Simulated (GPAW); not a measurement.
# Core-hole calculation of the Cl K edge in PdCl2 (P2_1/c)

Aim: the near-edge shape at the Cl K edge of PdCl2 (P2_1/c), and what the core hole does to it.

Main program and level: GPAW 26.7.0; X-ray absorption from dipole matrix elements to empty bands, plane-wave PAW LDA.

## (1) Set-up

It takes space group P2_1/c (No. 14, monoclinic). The conventional cell has a = 5.642 Å, b = 3.975 Å, c = 6.450 Å, α = 90.00°, β = 107.63°, γ = 90.00°. Nearest to Pd lie 4 Cl at 2.32 Å. Nearest to Cl lie 2 Pd at 2.32 Å. Farther neighbours and most contacts between anions are not listed.

Structure file:

```xyz
6
Lattice="5.6425 0.0000 0.0000 0.0000 3.9746 0.0000 -1.9534 0.0000 6.1475" Properties=species:S:1:pos:R:3 pbc="T T T"
Pd    0.0000    1.9873    0.0000
Pd   -0.9767    0.0000    3.0737
Cl   -0.1870    1.0289    4.9944
Cl    2.8994    3.0162    4.2268
Cl    3.8761    2.9457    1.1530
Cl    0.7897    0.9584    1.9207
```

## (2) The field without a hole

A plain self-consistent run shows whether there is a gap, which decides the set-up of the core-hole run.

scf.py

```python
import numpy as np
from ase import Atoms
from ase.parallel import parprint, paropen
from gpaw import GPAW, PW, FermiDirac, Mixer, MixerDif, setup_paths
from gpaw.test import gen
setup_paths.insert(0, '.')
gen('Cl', name='nch1s', xcname='LDA', corehole=(1, 0, 0), write_xml=True)
from gpaw.mpi import world
world.barrier()

atoms = Atoms('Pd2Cl4',
    cell=[[5.64249928, 0, 0],
     [0, 3.97461697, 0],
     [-1.95339623, 0, 6.14747014]],
    scaled_positions=[[0, 0.5, 0],
     [0, 0, 0.5],
     [0.24811479, 0.25887095, 0.81243622],
     [0.75188521, 0.75887095, 0.68756378],
     [0.75188521, 0.74112905, 0.18756378],
     [0.24811479, 0.24112905, 0.31243622]],
    pbc=True)
atoms.calc = calc = GPAW(legacy_gpaw=True, mode=PW(430), xc='LDA', setups={2: 'nch1s'},
    kpts={'size': (5, 6, 4), 'gamma': True}, occupations=FermiDirac(0.05),
    charge=0, mixer=Mixer(0.1, 5, 50), maxiter=150,
    convergence={'density': 0.0001}, txt='scf.txt')
energy = atoms.get_potential_energy() + calc.get_reference_energy()
ef = calc.get_fermi_level()
out = dict(energy=energy, fermi=ef, forces=atoms.get_forces().tolist())
parprint(f'all-electron energy {energy:.4f} eV, Fermi level {ef:.4f} eV')
ev = np.array([[calc.get_eigenvalues(k, s) for k in range(len(calc.get_ibz_k_points()))] for s in range(calc.get_number_of_spins())])
out['homo'], out['lumo'], out['counts'] = ev[ev < ef].max(), ev[ev > ef].min(), sorted(set((ev < ef).sum((0, 2)).tolist()))
out['filled'] = (ev[:, 0] < ef).sum(1).tolist()
import json
with paropen('out.json', 'w') as f:
    json.dump(out, f)
```

Run with:

```
> OMP_NUM_THREADS=1 mpirun -n 2 gpaw python scf.py
```

Numbers of over 12 decimals in the logs are rounded to 6 here.

Output:

```text
Input parameters:
  convergence: {density: 0.0001}
  kpts: {gamma: True,
         size: (5, 6, 4)}
  maxiter: 150
  mixer: {backend: pulay,
          beta: 0.1,
          method: separate,
          nmaxold: 5,
          weight: 50}
  mode: {ecut: 430.0,
         name: pw}
  occupations: {fixmagmom: False,
                name: fermi-dirac,
                width: 0.05}
  setups: {2: nch1s}

Initialize ...

[... PAW data sets ...]

Reference energy: -324272.674732  # eV

Spin-paired calculation

[... convergence settings ...]
Symmetries present (total): 1
  [... symmetry matrices ...]

120 k-points: 5 x 6 x 4 Monkhorst-Pack grid + [0.000000,1/12,1/8]
62 k-points in the irreducible part of the Brillouin zone
       k-points in crystal coordinates                weights
   0:     0.00000000    0.00000000    0.00000000          1/120
   1:     0.00000000    0.00000000    0.25000000          2/120
   2:     0.00000000    0.00000000    0.50000000          1/120
   3:     0.00000000    0.16666667   -0.25000000          2/120
   4:     0.00000000    0.16666667    0.00000000          2/120
   5:     0.00000000    0.16666667    0.25000000          2/120
   6:     0.00000000    0.16666667    0.50000000          2/120
   7:     0.00000000    0.33333333   -0.25000000          2/120
   8:     0.00000000    0.33333333    0.00000000          2/120
   9:     0.00000000    0.33333333    0.25000000          2/120
          ...
  61:     0.40000000    0.50000000    0.50000000          2/120

Wave functions: Plane wave expansion
  Cutoff energy: 430.000 eV
  Number of coefficients (min, max): 2781, 2816
  Pulay-stress correction: 0.000000 eV/Ang^3 (de/decut=0.000000)
  Using FFTW library
  Wavefunction extrapolation:
    Improved wavefunction reuse through dual PAW basis

Occupation numbers: Fermi-Dirac:
  width: 0.0500  # eV

Eigensolver
   Davidson(niter=2)

Densities:
  Coarse grid: 27*20*32 grid
  Fine grid: 54*40*64 grid
  Total Charge: 0.000000

Density mixing:
  Method: separate
  Backend: pulay
  Linear mixing parameter: 0.1
  old densities: 5
  Width of damping distribution: 1.1
  Damping of long wavelength oscillations: 50

[... Hamiltonian set-up ...]
Number of atoms: 6
Number of atomic orbitals: 40
Number of bands in calculation: 40
Number of valence electrons: 60
Bands to converge: occupied

... initialized

Initializing position-dependent things.

Density initialized from atomic densities
Creating initial wave functions:
  40 bands from LCAO basis set

          Cl      Cl

       Pd            Cl
            Cl
           Pd

Atomic positions and initial magnetic moments

Positions:
   0 Pd     0.000000    1.987308    0.000000    ( 0.0000,  0.0000,  0.0000)
   1 Pd    -0.976698    0.000000    3.073735    ( 0.0000,  0.0000,  0.0000)
   2 Cl    -0.187022    1.028913    4.994427    ( 0.0000,  0.0000,  0.0000)
   3 Cl     2.899427    3.016221    4.226778    ( 0.0000,  0.0000,  0.0000)
   4 Cl     3.876125    2.945704    1.153043    ( 0.0000,  0.0000,  0.0000)
   5 Cl     0.789676    0.958396    1.920692    ( 0.0000,  0.0000,  0.0000)

Unit cell:
           periodic     x           y           z      points  spacing
  1. axis:    yes    5.642499    0.000000    0.000000    27     0.1992
  2. axis:    yes    0.000000    3.974617    0.000000    20     0.1987
  3. axis:    yes   -1.953396    0.000000    6.147470    32     0.1921

  Lengths:   5.642499   3.974617   6.450360
  Angles:   90.000000 107.627973  90.000000

Effective grid spacing dv^(1/3) = 0.1998

iter:   1   -28.247513
iter:   2   -24.569890   -0.77  -1.22
iter:   3   -22.417635   -0.38  -1.36
iter:   4   -22.308223   -1.96  -1.61
iter:   5   -22.103681   -2.17  -1.69
iter:   6   -22.049009   -1.92  -2.05
iter:   7   -22.035303   -2.63  -2.37
iter:   8   -22.032481c  -3.33  -2.80
iter:   9   -22.032982c  -3.79  -3.01
iter:  10   -22.032927c  -3.71  -2.89
iter:  11   -22.032368c  -4.30  -3.03
iter:  12   -22.032358c  -5.00  -3.42
iter:  13   -22.032380c  -5.23  -3.45
iter:  14   -22.032317c  -5.04  -3.51
iter:  15   -22.032308c  -6.43  -3.94
iter:  16   -22.032308c  -7.16  -4.33c
iter:  17   -22.032308c  -7.09  -4.41c
iter:  18   -22.032307c  -7.09  -4.43c
iter:  19   -22.032307c  -7.53c -4.62c

Converged after 19 iterations.

Dipole moment: (0.000000, 0.000000, -0.000000) |e|*Ang

Energy contributions relative to reference atoms: (reference = -324272.674732)

Kinetic:         -0.814895
Potential:       -8.736638
External:        +0.000000
XC:             -12.037972
Entropy (-ST):   -0.000129
Local:           -0.442737
SIC:             +0.000000
--------------------------
Free energy:    -22.032372
Extrapolated:   -22.032307

Showing only first 2 kpts
 Kpt  Band  Eigenvalues  Occupancy
  0    28      2.07294    2.00000
  0    29      2.41769    1.99988
  0    30      3.74547    0.00000
  0    31      4.51034    0.00000

  1    28      1.98579    2.00000
  1    29      2.32980    1.99998
  1    30      3.67429    0.00000
  1    31      4.09133    0.00000

Fermi level: 2.90543

Gap: 0.560 eV
Transition (v -> c):
  (s=0, k=47, n=29, [0.40, 0.00, 0.00]) -> (s=0, k=49, n=30, [0.40, 0.00, 0.50])
Direct/indirect transitions are different
Direct gap: 0.834 eV
Transition at: (s=0, k=46, n=29, [0.40, 0.00, -0.25])

Forces in eV/Ang:
  0 Pd    0.00000   -0.00000   -0.00000
  1 Pd    0.00000   -0.00000   -0.00000
  2 Cl   -0.45101   -0.01115   -0.12798
  3 Cl    0.45101   -0.01115    0.12798
  4 Cl    0.45101    0.01115    0.12798
  5 Cl   -0.45101    0.01115   -0.12798
Scalar-relativistic atomic LDA calculation for Cl (Chlorine, Z=17)
Core hole in 1s state (1s occupation: 2.0)
450 radial gridpoints.
|------------------------------------------------|
|------------------------------------------------|
[... the atom generator's iteration count ...]

Energy contributions:
-------------------------
Kinetic:     +461.711596
XC:           -26.712365
Potential:   -895.068763
-------------------------
Total:       -460.069532

state      eigenvalue         ekin         rmax
-----------------------------------------------
1s^2.0 :  -100.742161   137.761138        0.060
2s^2.0 :    -9.249220    21.499282        0.363
2p^6.0 :    -7.042117    20.643037        0.301
3s^2.0 :    -0.760282     3.449200        1.278
3p^5.0 :    -0.319739     2.486826        1.424
-----------------------------------------------
(units: Bohr and Hartree)

Generating PAW setup
Kinetic energy of the core from tauc = 443.785911
Cutoffs:
rc(s)=1.500
rc(p)=1.500
rc(d)=1.500
rc(vbar)=1.350
rc(comp)=1.500
rc(nct)=1.500

Kinetic energy of the core states: 442.379064
Charge: 0.0
Core electrons: 10.0
Valence electrons: 7.0
Pseudo-core charge: 0.174518
Shape function alpha=4.444
Pseudo-electron charge 7.502891
state    eigenvalue         norm
--------------------------------
3s(2) :    -0.760282     1.143215
*s    :     0.239718
3p(5) :    -0.319739     1.008389
*p    :     0.680261
*d    :     0.000000
--------------------------------

Diagonalizing with gridspacing h=0.050

state   all-electron     PAW
-------------------------------
3s:      -0.760282    -0.760987
3p:      -0.319739    -0.320416
*d:                    0.046341
*f:                    0.076040
-------------------------------
all-electron energy -324294.7070 eV, Fermi level 2.9054 eV
```

It took 2.1 min on 2 MPI ranks of Arm Neoverse N1, shared host; peak memory 0.28 GiB; 4.1 min of CPU time.

The mesh shows a gap of 0.56 eV, so the hole is first treated in a charged cell, without the excited electron.

## (3) Spectrum without a core hole, Cl atom 3

Without a hole the spectrum is the empty density of states of the right symmetry on the absorber, weighted by matrix elements. It needs only the small cell and serves as the baseline. The data set with a hole of occupation 0 only carries the core orbital.

The absorber has 2 Pd at 2.32 Å (bent, 110°, site symmetry 1).

xas.py

```python
import numpy as np
from ase import Atoms
from ase.parallel import parprint, paropen
from gpaw import GPAW, PW, FermiDirac, Mixer, MixerDif, setup_paths
from gpaw.test import gen
setup_paths.insert(0, '.')
gen('Cl', name='nch1s', xcname='LDA', corehole=(1, 0, 0), write_xml=True)
from gpaw.mpi import world
world.barrier()

atoms = Atoms('Pd2Cl4',
    cell=[[5.64249928, 0, 0],
     [0, 3.97461697, 0],
     [-1.95339623, 0, 6.14747014]],
    scaled_positions=[[0, 0.5, 0],
     [0, 0, 0.5],
     [0.24811479, 0.25887095, 0.81243622],
     [0.75188521, 0.75887095, 0.68756378],
     [0.75188521, 0.74112905, 0.18756378],
     [0.24811479, 0.24112905, 0.31243622]],
    pbc=True)
atoms.calc = calc = GPAW(legacy_gpaw=True, mode=PW(430), xc='LDA', setups={2: 'nch1s'},
    kpts={'size': (5, 6, 4), 'gamma': True}, occupations=FermiDirac(0.02),
    charge=0, mixer=Mixer(0.1, 5, 50), maxiter=150,
    convergence={'density': 0.0001}, txt='scf.txt')
energy = atoms.get_potential_energy() + calc.get_reference_energy()
ef = calc.get_fermi_level()
out = dict(energy=energy, fermi=ef, forces=atoms.get_forces().tolist())
parprint(f'all-electron energy {energy:.4f} eV, Fermi level {ef:.4f} eV')
ev = np.array([[calc.get_eigenvalues(k, s) for k in range(len(calc.get_ibz_k_points()))] for s in range(calc.get_number_of_spins())])
out['homo'], out['lumo'], out['counts'] = ev[ev < ef].max(), ev[ev > ef].min(), sorted(set((ev < ef).sum((0, 2)).tolist()))
out['filled'] = (ev[:, 0] < ef).sum(1).tolist()

from ase.units import Ha
from gpaw.xas import dipole_matrix_elements
nb = int(calc.get_number_of_electrons() / 2) + 95
top, nb = nb, nb + 8 + nb // 12
nscf = calc.fixed_density(kpts={'size': (3, 4, 3), 'gamma': True}, nbands=nb,
    convergence={'bands': top, 'eigenstates': 1e-5}, maxiter=60, txt='nscf.txt')
cell = atoms.cell.array
ops = [cell.T @ U.T @ np.linalg.inv(cell.T) for U in nscf.wfs.kd.symmetry.op_scc]
filled = [30]  # bands filled in the ground state, by spin
E = np.arange(-25, 34, 0.1)
fwhm = np.interp(E, [4, 25], [0.9, 3.5])
Y, X, zero, highest = 0, 0, 1e9, 1e9
for spin in range(nscf.get_number_of_spins()):
    wfs = nscf.wfs
    A = dipole_matrix_elements(wfs.setups[2])
    eps = np.zeros((wfs.kd.nibzkpts, nb))
    d = np.zeros((3, A.shape[1], wfs.kd.nibzkpts, nb), complex)
    for kpt in wfs.kpt_u:
        if kpt.s == spin and 2 in kpt.P_ani:
            eps[kpt.k] = kpt.eps_n * Ha
            d[:, :, kpt.k] = (kpt.weight * wfs.nspins / 2) ** 0.5 * np.inner(A, kpt.P_ani[2])
    world.sum(eps)
    world.sum(d)
    T = np.einsum('amkn,bmkn->abkn', d, d.conj()).real
    T = sum(np.einsum('ai,ijkn,bj->abkn', R, T, R) for R in ops) / len(ops)
    empty = np.ones_like(eps, bool) & (np.arange(nb) >= filled[spin])
    zero, highest = min(zero, eps[empty].min()), min(highest, eps[:, top - 1].min())
    lines = [(eps, T, empty)] if spin == 0 else lines + [(eps, T, empty)]
for eps, T, empty in lines:
    f = np.einsum('aakn->akn', T).reshape(3, -1)
    x = eps.ravel() - zero
    w = np.interp(x, E, fwhm) / 2.35482
    g = np.exp(-0.5 * ((E[:, None] - x) / w) ** 2) / (w * (2 * np.pi) ** 0.5)
    Y = Y + (f * empty.ravel()) @ g.T
    X = X + (f * ~empty.ravel()) @ g.T
out.update(E=E.round(2).tolist(), xas=Y.tolist(), xes=X.tolist(), zero=zero, valid=highest - zero, nk=len(eps), nb=nb)
for i in range(0, len(E), 10):
    parprint(f'{E[i]:7.2f}', *(f'{v:10.3e}' for v in Y[:, i]))
import json
with paropen('out.json', 'w') as f:
    json.dump(out, f)
```

Run with:

```
> OMP_NUM_THREADS=1 mpirun -n 2 gpaw python xas.py
```

Output:

```text
Input parameters:
  convergence: {density: 0.0001}
  kpts: {gamma: True,
         size: (5, 6, 4)}
  maxiter: 150
  mixer: {backend: pulay,
          beta: 0.1,
          method: separate,
          nmaxold: 5,
          weight: 50}
  mode: {ecut: 430.0,
         name: pw}
  occupations: {fixmagmom: False,
                name: fermi-dirac,
                width: 0.02}
  setups: {2: nch1s}

Initialize ...

[...]
*p    :     0.680261
*d    :     0.000000
--------------------------------

Diagonalizing with gridspacing h=0.050

state   all-electron     PAW
-------------------------------
3s:      -0.760282    -0.760987
3p:      -0.319739    -0.320416
*d:                    0.046341
*f:                    0.076040
-------------------------------
all-electron energy -324294.7071 eV, Fermi level 2.9028 eV
[...]
32.00  1.725e-06  2.248e-06  1.913e-06
  33.00  1.949e-06  2.131e-06  2.066e-06
[key lines of the parts left out:]
Converged after 19 iterations.
Dipole moment: (0.000000, 0.000000, -0.000000) |e|*Ang
Free energy:    -22.032355
Fermi level: 2.90281
```

Wall time 4 min (2 MPI ranks); peak memory 0.39 GiB; 8 min of CPU time.

The Cl K spectrum, Cl atom 3, no core hole (energy from the lowest empty level; intensity scaled to a mean of 1 over the first 20 eV; polarised curves are means over the symmetry-equivalent atoms):

| E (eV) | isotropic | ε ∥ x | ε ∥ y | ε ∥ z |
| --- | --- | --- | --- | --- |
| -2.0 | 0.00 | 0.00 | 0.00 | 0.00 |
| -1.5 | 0.00 | 0.00 | 0.00 | 0.00 |
| -1.0 | 0.00 | 0.01 | 0.00 | 0.00 |
| -0.5 | 0.07 | 0.14 | 0.03 | 0.05 |
| 0.0 | 0.76 | 1.28 | 0.30 | 0.69 |
| 0.5 | 2.72 | 4.04 | 1.14 | 2.97 |
| 1.0 | 2.76 | 3.32 | 1.30 | 3.66 |
| 1.5 | 1.01 | 0.74 | 0.56 | 1.72 |
| 2.0 | 0.17 | 0.06 | 0.11 | 0.33 |
| 2.5 | 0.01 | 0.00 | 0.01 | 0.02 |
| 3.0 | 0.00 | 0.00 | 0.00 | 0.00 |
| 3.5 | 0.01 | 0.02 | 0.00 | 0.01 |
| 4.0 | 0.08 | 0.09 | 0.05 | 0.10 |
| 4.5 | 0.38 | 0.39 | 0.29 | 0.45 |
| 5.0 | 0.91 | 0.88 | 0.80 | 1.05 |
| 5.5 | 1.42 | 1.23 | 1.46 | 1.59 |
| 6.0 | 1.57 | 1.23 | 1.98 | 1.50 |
| 6.5 | 1.20 | 0.91 | 1.78 | 0.92 |
| 7.0 | 0.67 | 0.59 | 0.95 | 0.46 |
| 7.5 | 0.51 | 0.59 | 0.56 | 0.38 |
| 8.0 | 0.73 | 0.90 | 0.74 | 0.56 |
| 8.5 | 1.05 | 1.30 | 1.00 | 0.86 |
| 9.0 | 1.32 | 1.64 | 1.13 | 1.19 |
| 9.5 | 1.47 | 1.81 | 1.12 | 1.47 |
| 10.0 | 1.49 | 1.78 | 1.11 | 1.58 |
| 10.5 | 1.40 | 1.59 | 1.08 | 1.53 |
| 11.0 | 1.30 | 1.41 | 1.00 | 1.50 |
| 11.5 | 1.27 | 1.28 | 0.93 | 1.60 |
| 12.0 | 1.24 | 1.14 | 0.89 | 1.70 |
| 12.5 | 1.17 | 0.97 | 0.87 | 1.68 |
| 13.0 | 1.07 | 0.84 | 0.85 | 1.52 |
| 13.5 | 0.95 | 0.74 | 0.81 | 1.28 |
| 14.0 | 0.83 | 0.69 | 0.77 | 1.03 |
| 14.5 | 0.75 | 0.67 | 0.76 | 0.81 |
| 15.0 | 0.72 | 0.69 | 0.79 | 0.69 |
| 15.5 | 0.74 | 0.74 | 0.83 | 0.65 |
| 16.0 | 0.78 | 0.79 | 0.87 | 0.69 |
| 16.5 | 0.84 | 0.85 | 0.92 | 0.74 |
| 17.0 | 0.90 | 0.90 | 1.00 | 0.79 |
| 17.5 | 0.97 | 0.96 | 1.11 | 0.83 |
| 18.0 | 1.04 | 1.02 | 1.24 | 0.87 |
| 18.5 | 1.12 | 1.08 | 1.35 | 0.92 |
| 19.0 | 1.17 | 1.13 | 1.40 | 0.97 |
| 19.5 | 1.18 | 1.15 | 1.38 | 1.00 |
| 20.0 | 1.15 | 1.14 | 1.30 | 1.00 |
| 20.5 | 1.09 | 1.11 | 1.18 | 0.99 |
| 21.0 | 1.03 | 1.07 | 1.05 | 0.98 |
| 21.5 | 0.98 | 1.03 | 0.93 | 0.98 |
| 22.0 | 0.95 | 1.01 | 0.85 | 0.99 |
| 22.5 | 0.93 | 0.99 | 0.81 | 0.99 |
| 23.0 | 0.93 | 0.98 | 0.81 | 1.00 |
| 23.5 | 0.94 | 0.98 | 0.83 | 1.01 |
| 24.0 | 0.95 | 0.98 | 0.87 | 1.02 |
| 24.5 | 0.97 | 0.98 | 0.90 | 1.02 |
| 25.0 | 0.97 | 0.99 | 0.91 | 1.02 |
| 25.5 | 0.98 | 0.99 | 0.91 | 1.02 |
| 26.0 | 0.97 | 1.00 | 0.91 | 1.01 |
| 26.5 | 0.96 | 0.99 | 0.91 | 0.99 |
| 27.0 | 0.95 | 0.97 | 0.93 | 0.96 |
| 27.5 | 0.94 | 0.95 | 0.96 | 0.92 |
| 28.0 | 0.93 | 0.92 | 1.00 | 0.88 |
| 28.5 | 0.92 | 0.88 | 1.04 | 0.84 |
| 29.0 | 0.91 | 0.85 | 1.07 | 0.81 |
| 29.5 | 0.91 | 0.81 | 1.10 | 0.81 |
| 30.0 | 0.90 | 0.79 | 1.11 | 0.81 |
| 30.5 | 0.91 | 0.78 | 1.11 | 0.83 |
| 31.0 | 0.92 | 0.78 | 1.11 | 0.86 |
| 31.5 | 0.93 | 0.80 | 1.10 | 0.89 |
| 32.0 | 0.94 | 0.83 | 1.08 | 0.92 |

Main maxima below 24 eV (height): 0.8 eV (3.17), 5.9 eV (1.58), 9.8 eV (1.50) and 19.4 eV (1.18). A K edge sees empty p states; the first features are Cl p mixed into the empty d states of the Pd neighbours, and the broad ones above probably into the cations' higher empty bands.

The same matrix elements for filled bands give the Cl K emission of Cl atom 3 (ground-state approximation; energy from the lowest empty level, largest value 1):

| E (eV) | emission |
| --- | --- |
| -24.00 | 0.00 |
| -23.25 | 0.00 |
| -22.50 | 0.00 |
| -21.75 | 0.00 |
| -21.00 | 0.00 |
| -20.25 | 0.00 |
| -19.50 | 0.00 |
| -18.75 | 0.00 |
| -18.00 | 0.00 |
| -17.25 | 0.00 |
| -16.50 | 0.00 |
| -15.75 | 0.00 |
| -15.00 | 0.00 |
| -14.25 | 0.00 |
| -13.50 | 0.00 |
| -12.75 | 0.00 |
| -12.00 | 0.00 |
| -11.25 | 0.00 |
| -10.50 | 0.00 |
| -9.75 | 0.00 |
| -9.00 | 0.00 |
| -8.25 | 0.00 |
| -7.50 | 0.01 |
| -6.75 | 0.20 |
| -6.00 | 0.66 |
| -5.25 | 0.84 |
| -4.50 | 0.97 |
| -3.75 | 0.93 |
| -3.00 | 0.89 |
| -2.25 | 0.75 |
| -1.50 | 0.63 |
| -0.75 | 0.48 |
| 0.00 | 0.03 |
| 0.75 | 0.00 |
| 1.50 | 0.00 |
| 2.25 | 0.00 |
| 3.00 | 0.00 |

Emission maxima: -4.2 eV (1.00).

## (4) Supercell without a hole, the energy reference

The photon energy needs a difference of total energies, so the cell and mesh of the coming hole run are first run without a hole.

Edit scf.py of step 2 so:

```diff
@@ -10,15 +10,21 @@
 
-atoms = Atoms('Pd2Cl4',
-    cell=[[5.64249928, 0, 0],
-     [0, 3.97461697, 0],
-     [-1.95339623, 0, 6.14747014]],
-    scaled_positions=[[0, 0.5, 0],
-     [0, 0, 0.5],
-     [0.24811479, 0.25887095, 0.81243622],
-     [0.75188521, 0.75887095, 0.68756378],
-     [0.75188521, 0.74112905, 0.18756378],
-     [0.24811479, 0.24112905, 0.31243622]],
+atoms = Atoms('Pd4Cl8',
+    cell=[[-5.64249928, 3.97461697, 0],
+     [-5.64249928, -3.97461697, 0],
+     [3.68910305, 0, 6.14747014]],
+    scaled_positions=[[0.25, 0.75, 0],
+     [0.75, 0.25, 0],
+     [0.25, 0.25, 0.5],
+     [0.75, 0.75, 0.5],
+     [0.41159619, 0.15272524, 0.81243622],
+     [0.91159619, 0.65272524, 0.81243622],
+     [0.34727476, 0.58840381, 0.68756378],
+     [0.84727476, 0.08840381, 0.68756378],
+     [0.08840381, 0.34727476, 0.18756378],
+     [0.58840381, 0.84727476, 0.18756378],
+     [0.15272524, 0.91159619, 0.31243622],
+     [0.65272524, 0.41159619, 0.31243622]],
     pbc=True)
-atoms.calc = calc = GPAW(legacy_gpaw=True, mode=PW(430), xc='LDA', setups={2: 'nch1s'},
-    kpts={'size': (5, 6, 4), 'gamma': True}, occupations=FermiDirac(0.05),
+atoms.calc = calc = GPAW(legacy_gpaw=True, mode=PW(430), xc='LDA', setups={4: 'nch1s'},
+    kpts={'size': (2, 2, 2), 'gamma': True}, occupations=FermiDirac(0.02),
     charge=0, mixer=Mixer(0.1, 5, 50), maxiter=150,
```

Run with:

```
> OMP_NUM_THREADS=1 mpirun -n 2 gpaw python scf.py
```

Output:

```text
Input parameters:
  convergence: {density: 0.0001}
  kpts: {gamma: True,
         size: (2, 2, 2)}
  maxiter: 150
  mixer: {backend: pulay,
          beta: 0.1,
          method: separate,
          nmaxold: 5,
          weight: 50}
  mode: {ecut: 430.0,
         name: pw}
  occupations: {fixmagmom: False,
                name: fermi-dirac,
                width: 0.02}
  setups: {4: nch1s}

Initialize ...

[...]
3s(2) :    -0.760282     1.143215
*s    :     0.239718
3p(5) :    -0.319739     1.008389
*p    :     0.680261
*d    :     0.000000
--------------------------------

Diagonalizing with gridspacing h=0.050

state   all-electron     PAW
-------------------------------
3s:      -0.760282    -0.760987
3p:      -0.319739    -0.320416
*d:                    0.046341
*f:                    0.076040
-------------------------------
all-electron energy -648589.3861 eV, Fermi level 2.9240 eV
[key lines of the parts left out:]
Converged after 19 iterations.
Dipole moment: (-0.000000, 0.000000, -0.000000) |e|*Ang
Free energy:    -44.036632
Fermi level: 2.92396
```

The job ended after 1.9 min (2 MPI ranks; peak memory 0.31 GiB; 3.8 min of CPU time).

Reference energy: -648589.386 eV with the cores included.

[end of part 1 of 3]

[Banner, clock and machine lines of the logs are left out without a mark of their own.]

[Logs are printed without paths, hosts, clocks, repeated set-up lines and the standing remarks that a program may print on its own settings, such as how far it seeks lower states.]

[Hosts, paths, dates, database ids (printed as entryN), source tags and the programs' standing remarks are cut or masked in the printed files.]

[Lists of maxima count a maximum above −3 eV only where it reaches 4 % of the highest in the window and stands out from its surroundings by 2 % of it (1.5 % where it reaches 55 %); shoulders and weaker maxima are passed over, and of the rest the first, up to two pre-edge ones and the few strongest are named.]
